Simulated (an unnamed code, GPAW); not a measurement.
# NaHgF3 (model structure): what the settings do to the optical spectrum

Aim: to see which settings the spectrum of NaHgF3 (model structure) depends on. The cell was made here by substitution or stacking, whether or not such a phase is known. It was built so: All Cd replaced by Hg and K replaced by Na in the Pm-3m structure of KCdF3. The cell is first relaxed with the unnamed code.

Main program and level: GPAW 26.7.0; DFT, PBE, plane-wave PAW (GPAW data sets), scalar-relativistic, RPA, optical limit.

## 1. The structure

Symmetry: Pm-3m, No. 221, cubic system. The conventional cell has a = 4.009 Å, b = 4.009 Å, c = 4.009 Å, α = 90.00°, β = 90.00°, γ = 90.00°. Nearest to Hg lie 6 F at 2.00 Å. Nearest to Na lie 12 F at 2.83 Å. Nearest to F lie 2 Hg at 2.00 Å and 4 Na at 2.83 Å. All Cd replaced by Hg and K replaced by Na in the Pm-3m structure of KCdF3. Farther neighbours and most contacts between anions are not listed.

## 2. Relaxation

Spectra hang on bond lengths, so the cell is first brought to its minimum.

This step: DFT, PBE, plane-wave PAW, default files, scalar-relativistic, relaxation (unnamed code).

File input.yaml:

```yaml
crystal:
  lattice:
    - [4.00901928, 0.0, 0.0]
    - [0.0, 4.00901928, 0.0]
    - [0.0, 0.0, 4.00901928]
  atoms:
    - { symbol: Hg, position: [0.5, 0.5, 0.5] }
    - { symbol: Na, position: [0.0, 0.0, 0.0] }
    - { symbol: F, position: [0.5, 0.5, 0.0] }
    - { symbol: F, position: [0.5, 0.0, 0.5] }
    - { symbol: F, position: [0.0, 0.5, 0.5] }
kpoints:
  mp_grid: { grid: [6, 6, 6] }
scf:
  occupations: { method: fermi_dirac, width: 0.05 }
hamiltonian:
  xc: pbe
output:
  forces: true
  stress: true
relax:
  f_tol: 0.02
  max_steps: 50
  cell: {}
```

The run is started by

```sh
dft run input.yaml --threads 1 --pin off --max-ram 4096MiB --backend cpu --events-out ev --progress --plain --runs-dir out
```

Numbers of over 12 decimals in the logs are rounded to 6 here.

The log of the run:

```text
Engine: dft, aarch64-unknown-linux-gnu
Pseudopotentials: kind: paw
Pseudopotential: Hg, paw, valence charge 20, recommended cutoff 420 eV (normal), Hg.paw
Pseudopotential: Na, paw, valence charge 9, recommended cutoff 420 eV (normal), Na.paw
Pseudopotential: F, paw, valence charge 7, recommended cutoff 420 eV (normal), F.paw
Functional definition: PBE
  parameter kappa = 0.804
[...]
F+E_penalty+E_count = -17725.36028069 eV   max|allowed force component| = 2.110e-29 eV/Å   (the final SCF, on the basis selected at the relaxed cell)
  cell:  # Å, volume = 94.8557 Å³
    - [4.560591, 0, 0]
    - [0, 4.560591, 0]
    - [0, 0, 4.560591]
  atoms:
    - { symbol: Hg, position: [0.5, 0.5, 0.5] }
    - { symbol: Na, position: [0, 0, 0] }
    - { symbol: F, position: [0.5, 0.5, 0] }
    - { symbol: F, position: [0.5, 0, 0.5] }
    - { symbol: F, position: [0, 0.5, 0.5] }
[key lines of the parts left out:]
SCF converged after 7 iterations
Free energy (F): -17725.360281 eV
Fermi energy:    3.443167 eV
P = ⅓ Tr σ = 0.0146 GPa (0.146 kbar)
```

Run time: 32 s. Hardware: 1 thread of Arm Neoverse V1, shared host; peak memory 0.36 GiB.

Step by step:

| step | energy less that of the first step (eV) | largest force component (eV/Å) | pressure (GPa) | volume (Å³) |
| --- | --- | --- | --- | --- |
| 1 | 0.0000 | 0.0000 | 50.41 | 64.43 |
| 2 | -2.0843 | 0.0000 | 20.83 | 74.32 |
| 3 | -2.7267 | 0.0000 | 4.04 | 83.30 |
| 4 | -2.7539 | 0.0000 | 0.29 | 85.79 |
| 5 | -2.7536 | 0.0000 | 0.00 | 85.99 |
| 6* | -3.1488 | 0.0000 | 6.40 | 85.99 |
| 7 | -3.2576 | 0.0000 | 2.62 | 90.50 |
| 8 | -3.2713 | 0.0000 | 0.36 | 93.93 |
| 9 | -3.2686 | 0.0000 | 0.03 | 94.49 |
| 10* | -3.3098 | 0.0000 | 0.22 | 94.49 |
| 11 | -3.3091 | 0.0000 | 0.01 | 94.86 |
| 12* | -3.3100 | 0.0000 | 0.01 | 94.86 |

Relaxation steps marked * repeat the geometry before them on a plane-wave basis chosen anew for their cell, so energy and pressure can jump there.

The run keeps the 48 symmetry operations that it works with, so distortions that break them were not tested.

| cell as run | before | after | change |
| --- | --- | --- | --- |
| a (Å) | 4.009 | 4.561 | +13.8 % |
| b (Å) | 4.009 | 4.561 | +13.8 % |
| c (Å) | 4.009 | 4.561 | +13.8 % |
| volume (Å³/atom) | 12.89 | 18.97 | +47.2 % |

The relaxed structure:

```cif
data_structure
_symmetry_space_group_name_H-M 'P 1'
_symmetry_Int_Tables_number 1
_cell_length_a 4.5606
_cell_length_b 4.5606
_cell_length_c 4.5606
_cell_angle_alpha 90.000
_cell_angle_beta 90.000
_cell_angle_gamma 90.000
_cell_volume 94.86
loop_
_atom_site_label
_atom_site_type_symbol
_atom_site_fract_x
_atom_site_fract_y
_atom_site_fract_z
_atom_site_occupancy
Hg1 Hg 0.50000 0.50000 0.50000 1
Na2 Na 0.00000 0.00000 0.00000 1
F3 F 0.50000 0.50000 0.00000 1
F4 F 0.50000 0.00000 0.50000 1
F5 F 0.00000 0.50000 0.50000 1
```

The relaxation ends with a pressure of 0.01 GPa.

## 3. Ground state

First the ground state: is it a metal or has it a gap?

This step: DFT, PBE, plane-wave PAW (GPAW data sets), scalar-relativistic, ground state (GPAW 26.7.0).

File gs.py:

```python
from ase import Atoms
from ase.dft.bandgap import bandgap
from gpaw import GPAW, PW, FermiDirac

atoms = Atoms(['Hg', 'Na', 'F', 'F', 'F'],
              cell=[[4.560591274000, 0.000000000000, 0.000000000000],
                    [0.000000000000, 4.560591274000, 0.000000000000],
                    [0.000000000000, 0.000000000000, 4.560591274000]],
              scaled_positions=[[0.500000000000, 0.500000000000, 0.500000000000],
                                [1.000000000000, 0.000000000000, 0.000000000000],
                                [0.500000000000, 0.500000000000, 0.000000000000],
                                [0.500000000000, 1.000000000000, 0.500000000000],
                                [0.000000000000, 0.500000000000, 0.500000000000]],
              pbc=[True, True, True])
atoms.calc = GPAW(mode=PW(500), xc='PBE', kpts={'size': (5, 5, 5), 'gamma': True},
                  occupations=FermiDirac(0.05), maxiter=150, txt='gs.txt')
print('energy (eV)', atoms.get_potential_energy())
print('Fermi level (eV)', atoms.calc.get_fermi_level())
print('valence electrons', atoms.calc.get_number_of_electrons())
print('gap (eV)', bandgap(atoms.calc, output=None)[0])
print('direct gap (eV)', bandgap(atoms.calc, direct=True, output=None)[0])
atoms.calc.write('gs.gpw')
```

The run is started by

```sh
OMP_NUM_THREADS=1 python gs.py
```

The log of the run:

```text
__  _  _
 | _ |_)|_||  |
 |__||  | ||/\| - 26.7.0

Versions:
  Python: 3.12.14
  ASE:    3.29.0
  Numpy:  2.5.5
  Scipy:  1.18.1
  Libxc:  7.0.0

Input parameters:
  mode=PW(ecut=500.0),
  kpts=MonkhorstPack(size=(5, 5, 5), gamma=True),
  maxiter=150,
  occupations=Occupations(name='fermi-dirac', width=0.05, fixmagmom=False),
  xc=XC(name='PBE')

Diagonalizing LCAO Hamiltonian
Converting LCAO to pw mode
[...]
|         29 |        14.812 |     0.000 |
|         30 |        14.812 |     0.000 |

Gap: 0.779 eV
Transition (v -> c):
  (s=0, k=7, n=22, [0.40, 0.40, 0.00]) -> (s=0, k=0, n=23, [0.00, 0.00, 0.00])
Direct/indirect transitions are different
Direct gap: 2.952 eV
Transition at: (s=0, k=0, n=22, [0.00, 0.00, 0.00])

--- standard output ---
energy (eV) -16.106812
Fermi level (eV) 0.434940
valence electrons 46.0
gap (eV) 0.779015
direct gap (eV) 2.952155
[key lines of the parts left out:]
Converged in 9 steps
Free energy:     -16.106833
dipole moment: (-17.905638, -17.905638, -17.905638)  # |e|*Ang
```

Numbers from this step:

- energy: -16.11 eV
- Fermi energy: 0.4349 eV
- gap on the k-mesh: 0.7790 eV
- direct gap on the mesh: 2.952 eV
- electrons: 46

There is a gap, 0.78 eV on this mesh (points off the mesh can give less), so no carriers' term is needed.

## 4. Bands for the response

The response needs many more empty bands than the density does.

This step: DFT, PBE, plane-wave PAW (GPAW data sets), scalar-relativistic, bands at fixed density (GPAW 26.7.0).

File nscf.py:

```python
from ase.dft.bandgap import bandgap
from gpaw import GPAW, FermiDirac

calc = GPAW('gs.gpw').fixed_density(kpts={'size': (7, 7, 7), 'gamma': True}, nbands=61, convergence={'bands': 55},
                                    occupations=FermiDirac(0.001), txt='nscf.txt')
print('gap (eV)', bandgap(calc, output=None)[0])
print('direct gap (eV)', bandgap(calc, direct=True, output=None)[0])
print('top band over the Fermi level (eV)', min(calc.get_eigenvalues(kpt=k)[54] for k in range(len(calc.get_ibz_k_points()))) - calc.get_fermi_level())
calc.write('full.gpw', mode='all')
```

The run is started by

```sh
OMP_NUM_THREADS=1 python nscf.py
```

The log of the run:

```text
Diagonalizing LCAO Hamiltonian
Converting LCAO to pw mode
convergence criteria:
- Maximum integral of absolute [eigenst]ate change: 4e-08 eV^2 / valence electron
maximum number of iterations: 150

SCF iterations
|iter     |      energy | eigst |  dens |
|iter:   1||             | +3.19 |       |
|iter:   2||             | +1.90 |       |
|iter:   3||             | +0.77 |       |
[...]
|iter:  14||             | -7.03 |       |
|iter:  15||             | -7.27 |       |
|iter:  16||             | -7.56c|       |
SCF steps: 16
  __  _  _
 | _ |_)|_||  |
 |__||  | ||/\| - 26.7.0

Versions:
  Python: 3.12.14
  ASE:    3.29.0
  Numpy:  2.5.5
  Scipy:  1.18.1
  Libxc:  7.0.0

Input parameters:
  mode=PW(ecut=500.0),
  convergence={'bands': 55},
  gpts=array([24, 24, 24]),
  kpts=MonkhorstPack(size=(7, 7, 7), gamma=True),
  maxiter=150,
  nbands=61,
  occupations=Occupations(name='fermi-dirac', width=0.001, fixmagmom=False),
  parallel={},
  xc=XC(name='PBE')

--- standard output ---
gap (eV) 0.660808
direct gap (eV) 2.952155
top band over the Fermi level (eV) 25.782581
```

This step gave:

* gap on the k-mesh: 0.6608 eV

## 5. Dielectric function, RPA

Transitions between filled and empty bands, summed over the zone, give the optical response, so mesh, band count and broadening shape it.

The induced potential is part of this response.

This step: DFT, PBE, plane-wave PAW (GPAW data sets), scalar-relativistic, RPA, optical limit (GPAW 26.7.0).

File df.py:

```python
from gpaw.response.df import DielectricFunction

df = DielectricFunction('full.gpw', frequencies={'type': 'nonlinear', 'domega0': 0.03, 'omega2': 8},
                        ecut=60,
                        eta=0.1,
                        nbands=55,
                        txt='df.txt')
for direction in ['x']:
    df.get_dielectric_function(xc='RPA', direction=direction, filename=f'df_{direction}.csv')
```

The run is started by

```sh
OMP_NUM_THREADS=1 python df.py
```

The log of the run:

```text
Using integrator: PointIntegrator
NonLinearFrequencyDescriptor(from 0.000 to 91.912 eV, 533 points)
Nonperiodic BCs:  [False False False]
Using integrator: PointIntegrator
NonLinearFrequencyDescriptor(from 0.000 to 91.912 eV, 533 points)
Nonperiodic BCs:  [False False False]

Calculating chi0 body with:
    Ground state adapter containing:
    Number of spins: 1
    Number of kpoints: 343
    Number of irreducible kpoints: 20
    Number of completely occupied states: 23
    Number of partially occupied states: 23

    Linear response parametrization:
    q_c: [0.0, 0.0, 0.0]
[...]
Calculating chi0 optical extensions with:
    Ground state adapter containing:
    Number of spins: 1
    Number of kpoints: 343
    Number of irreducible kpoints: 20
    Number of completely occupied states: 23
    Number of partially occupied states: 23

    Linear response parametrization:
    Number of frequency points: 533
    Planewave cutoff: 60.0
    Number of bands: 55
    Number of planewaves: 93
    Broadening (eta): 0.1
Integrating chi0 head and wings.

Symmetries of q_c:
    Direct symmetries (Uq -> q): 48
    Indirect symmetries (TUq -> q): 0
In total 48 allowed symmetries.

20 groups of equivalent kpoints. 94.169096% reduction.

Integral kind: spectral function wings
```

Read-outs, printed or worked out from the files:

```
electronic dielectric constant ε∞, mean over x, y and z (by symmetry where fewer were run) : 2.605
main peak of Im epsilon, first axis                                                        : 3.842 eV
```

The Im ε, E ∥ x has structure finer than the step of the table below, so its rows give means over 1 eV, whole bins alone (the curve runs from 0 to 21.9 eV). Peaks (eV: height): 3.3: 1.89, 3.8: 3.67, 4.4: 3.50, 5.7: 1.78, 8.3: 1.17, 12.2: 1.30.

Values under the direct gap are tails of Lorentzian lines. The Im ε, E ∥ x by photon energy; means over each step:

photon energy (eV), Im ε, E ∥ x and a bar:
```
        1       0.01 
        2       0.05 
        3       0.67 #######
        4       2.67 ##############################
        5       1.60 ##################
        6       0.93 ##########
        7       0.77 #########
        8       0.96 ###########
        9       0.78 #########
       10       0.99 ###########
       11       0.87 ##########
       12       1.02 ###########
       13       0.98 ###########
       14       0.91 ##########
       15       0.54 ######
       16       0.64 #######
       17       0.61 #######
       18       0.48 #####
       19       0.49 #####
       20       0.54 ######
       21       0.48 #####
```

## 6. ALDA kernel

ALDA on top of RPA lets exchange and correlation respond too.

This step: DFT, PBE, plane-wave PAW (GPAW data sets), scalar-relativistic, linear-response TDDFT with the ALDA kernel, optical limit (GPAW 26.7.0).

df.py: that of step 5 with these lines changed.

```diff
@@ -8,2 +8,2 @@
 for direction in ['x']:
-    df.get_dielectric_function(xc='RPA', direction=direction, filename=f'df_{direction}.csv')
+    df.get_dielectric_function(xc='ALDA', direction=direction, filename=f'df_{direction}.csv')
```

The run is started by

```sh
OMP_NUM_THREADS=1 python df.py
```

The log of the run:

```text
Using integrator: PointIntegrator
NonLinearFrequencyDescriptor(from 0.000 to 91.912 eV, 533 points)
Nonperiodic BCs:  [False False False]
Using integrator: PointIntegrator
NonLinearFrequencyDescriptor(from 0.000 to 91.912 eV, 533 points)
Nonperiodic BCs:  [False False False]

Calculating chi0 body with:
    Ground state adapter containing:
    Number of spins: 1
    Number of kpoints: 343
    Number of irreducible kpoints: 20
    Number of completely occupied states: 23
    Number of partially occupied states: 23

    Linear response parametrization:
    q_c: [0.0, 0.0, 0.0]
[...]
Calculating chi0 optical extensions with:
    Ground state adapter containing:
    Number of spins: 1
    Number of kpoints: 343
    Number of irreducible kpoints: 20
    Number of completely occupied states: 23
    Number of partially occupied states: 23

    Linear response parametrization:
    Number of frequency points: 533
    Planewave cutoff: 60.0
    Number of bands: 55
    Number of planewaves: 93
    Broadening (eta): 0.1
Integrating chi0 head and wings.

Symmetries of q_c:
    Direct symmetries (Uq -> q): 48
    Indirect symmetries (TUq -> q): 0
In total 48 allowed symmetries.

20 groups of equivalent kpoints. 94.169096% reduction.

Integral kind: spectral function wings
```

Numbers from this step:

- electronic dielectric constant ε∞, mean over x, y and z (by symmetry where fewer were run): 2.652
- main peak of Im epsilon, first axis: 3.837 eV

The Im ε has structure finer than the step of the table below, so its rows give means over 1 eV, whole bins alone (the curve runs from 0 to 21.9 eV). Peaks (eV: height): base run 3.3: 1.89, 3.8: 3.67, 4.4: 3.50, 5.7: 1.78, 8.3: 1.17, 12.2: 1.30; ALDA kernel 3.3: 2.03, 3.8: 3.74, 4.4: 3.58, 5.7: 1.78, 8.2: 1.21, 12.2: 1.38.

The runs together. The Im ε by photon energy; means over each step:

| photon energy (eV) | base run | ALDA kernel |
| --- | --- | --- |
| 1 | 0.0135 | 0.0141 |
| 2 | 0.0455 | 0.0476 |
| 3 | 0.669 | 0.720 |
| 4 | 2.67 | 2.74 |
| 5 | 1.60 | 1.61 |
| 6 | 0.933 | 0.930 |
| 7 | 0.767 | 0.785 |
| 8 | 0.962 | 1.00 |
| 9 | 0.783 | 0.824 |
| 10 | 0.990 | 1.04 |
| 11 | 0.871 | 0.903 |
| 12 | 1.02 | 1.08 |
| 13 | 0.985 | 1.04 |
| 14 | 0.908 | 0.946 |
| 15 | 0.540 | 0.580 |
| 16 | 0.642 | 0.700 |
| 17 | 0.609 | 0.641 |
| 18 | 0.481 | 0.485 |
| 19 | 0.492 | 0.516 |
| 20 | 0.537 | 0.556 |
| 21 | 0.477 | 0.475 |

ε∞ goes from 2.60 to 2.65 and the main peak stays at 3.84 eV.

## 7. What came out

| Item | Value |
| --- | --- |
| electronic dielectric constant ε∞, mean over x, y and z (by symmetry where fewer were run) (RPA) | 2.60 |
| main peak of Im epsilon, first axis | 3.84 eV |

ε∞ moves in “ALDA kernel” (+2 %). On the mesh the gap is 0.66 eV and the least direct gap 2.95 eV, so on this mesh the band edges lie at different points. In the base spectrum excitons and phonon-assisted transitions are missing; PBE gaps are as a rule too small, which pulls the onset down and ε∞ up, while the missing spin-orbit coupling works the other way with such heavy atoms. Spin-orbit coupling is left out although heavy atoms are present. The sum runs over mesh points, so small or evenly spaced maxima can still be ripples of the mesh. The cell grew by 47 % in the relaxation, which can come from the guessed start or, where layers or molecules are weakly bound, from the missing dispersion term; a larger cell lowers ε. In this version of GPAW the matrix elements of the optical limit are incomplete, which can lower ε − 1 by up to a tenth where first-row anions or d states rule, and shift it by more in d metals.

[Machine, clock and banner lines and Python warnings are left out of the logs.]

[Logs are printed without paths, hosts, clocks, repeated set-up lines and the standing remarks that a program may print on its own settings, such as how far it seeks lower states.]

[Hosts, paths, dates, database ids (printed as entryN), source tags and the programs' standing remarks are cut or masked in the printed files.]
